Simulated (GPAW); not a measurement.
**Be2C (Fm-3m): how ε∞ follows the gap**

The empty bands of Be2C (Fm-3m) are shifted up rigidly by Δ, and ε∞ is computed for each shift.

Cell: a, b, c = 3.062, 3.062, 3.062 Å (primitive vectors), 3 atoms.

Method: GPAW 26.7.0, PBE, RPA, k-mesh 17×17×17, local fields up to 50 eV, Lorentzian half width 0.15 eV.

Launch of the response step: `OMP_NUM_THREADS=1 python df.py`. The series took 53 s in all, its band step included, on 1 thread of Arm Neoverse V2, on a shared host.

```tsv
Δ (eV)	ε∞
0.00	6.646
0.40	6.378
0.80	6.137
1.20	5.915
1.60	?
2.00	5.530
```

With one effective transition at E₀ and fixed dipole strength, ε∞ − 1 = A/(E₀ + Δ), so 1/(ε∞ − 1) is linear in Δ.

Working, on the rows shown:

| x = Δ (eV) | y = 1/(ε∞ − 1) |
| --- | --- |
| 0 | 0.177117 |
| 0.4 | 0.185943 |
| 0.8 | 0.194666 |
| 1.2 | 0.203459 |
| 2 | 0.220751 |

Means: x̄ = 0.88, ȳ = 0.19639. Σ(x − x̄)(y − ȳ) = 0.05166, Σ(x − x̄)² = 2.368. Slope = 0.05166 / 2.368 = 0.02182; intercept = ȳ − slope · x̄ = 0.17719. Turned back into ε∞, the line misses the rows shown by at most 0.0023.

Q: What does the fit predict for the withheld row, and how well does it do?

A: At x = 1.6 the line gives y = 0.21209, that is 5.715. The run gave 5.715, so the interpolation holds to the digits printed.

Refitted with all rows, the slope is 0.02181 and the intercept 0.17719. These give E₀ = intercept/slope = 8.1 eV, far above the least direct gap of 4.11 eV: most of the screening comes from transitions well over the edge. Over the first step ε∞ falls by 10 % per eV. The cell comes from an older database entry, whose edges can be off by a per cent or so. Excitons are left out; PBE gaps are as a rule too small. The values come from a sum over the points of one k-mesh and carry its error, which grows as the direct gap shrinks. The local-field cutoff holds few shells of reciprocal vectors for this small cell, so ε∞ can read a few per cent high.

[Logs are printed without paths, hosts, clocks, repeated set-up lines and the standing remarks that a program may print on its own settings, such as how far it seeks lower states.]
